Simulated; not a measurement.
# Direct or indirect: RbCl (Fm-3m)

```cif
data_structure
_symmetry_space_group_name_H-M 'Fm-3m'
_symmetry_Int_Tables_number 225
_cell_length_a 6.5480
_cell_length_b 6.5480
_cell_length_c 6.5480
_cell_angle_alpha 90.000
_cell_angle_beta 90.000
_cell_angle_gamma 90.000
_cell_volume 280.75
loop_
_atom_site_label
_atom_site_type_symbol
_atom_site_symmetry_multiplicity
_atom_site_Wyckoff_symbol
_atom_site_fract_x
_atom_site_fract_y
_atom_site_fract_z
_atom_site_occupancy
Rb1 Rb 4 a 0.00000 0.00000 0.00000 1
Cl1 Cl 4 b 0.50000 0.00000 0.00000 1
```

Method: PBE, independent particles, without spin-orbit coupling, line width 0.15 eV (Gaussian). The band structure gives a fundamental gap of 5.05 eV. The spectrum of vertical transitions near the edge:

```
E (eV)  Im ε, E ∥ xyz
  4.56           0.00
  4.68           0.00
  4.80           0.00
  4.92           0.02
  5.04           0.08
  5.16           0.20
  5.28           0.31
  5.40           0.39
  5.52           0.45
  5.64           0.50
  5.76           0.55
  5.88           0.59
  6.00           0.63
  6.12           0.69
  6.24           0.80
```

Task: Is the gap direct or indirect, and about where do vertical transitions set in?

Result: Direct: the band path has its least direct gap at the fundamental one, 5.05 eV, and the curves rise from there. Lines are broadened by 0.15 eV, which spreads the edge.

Measured cost of the runs behind these results (PBE, RbCl, 2 atoms, k-mesh 6×6×6, cutoff 420 eV), all on 4 threads of AMD EPYC 9B14 (Zen 4), shared host:

| run | dense mesh | wall time |
| --- | --- | --- |
| SCF and bands | – | 1.9 s |
| SCF and optical response | 10×10×10 | 4.6 s |

[Logs are printed without paths, hosts, clocks, repeated set-up lines and the standing remarks that a program may print on its own settings, such as how far it seeks lower states.]
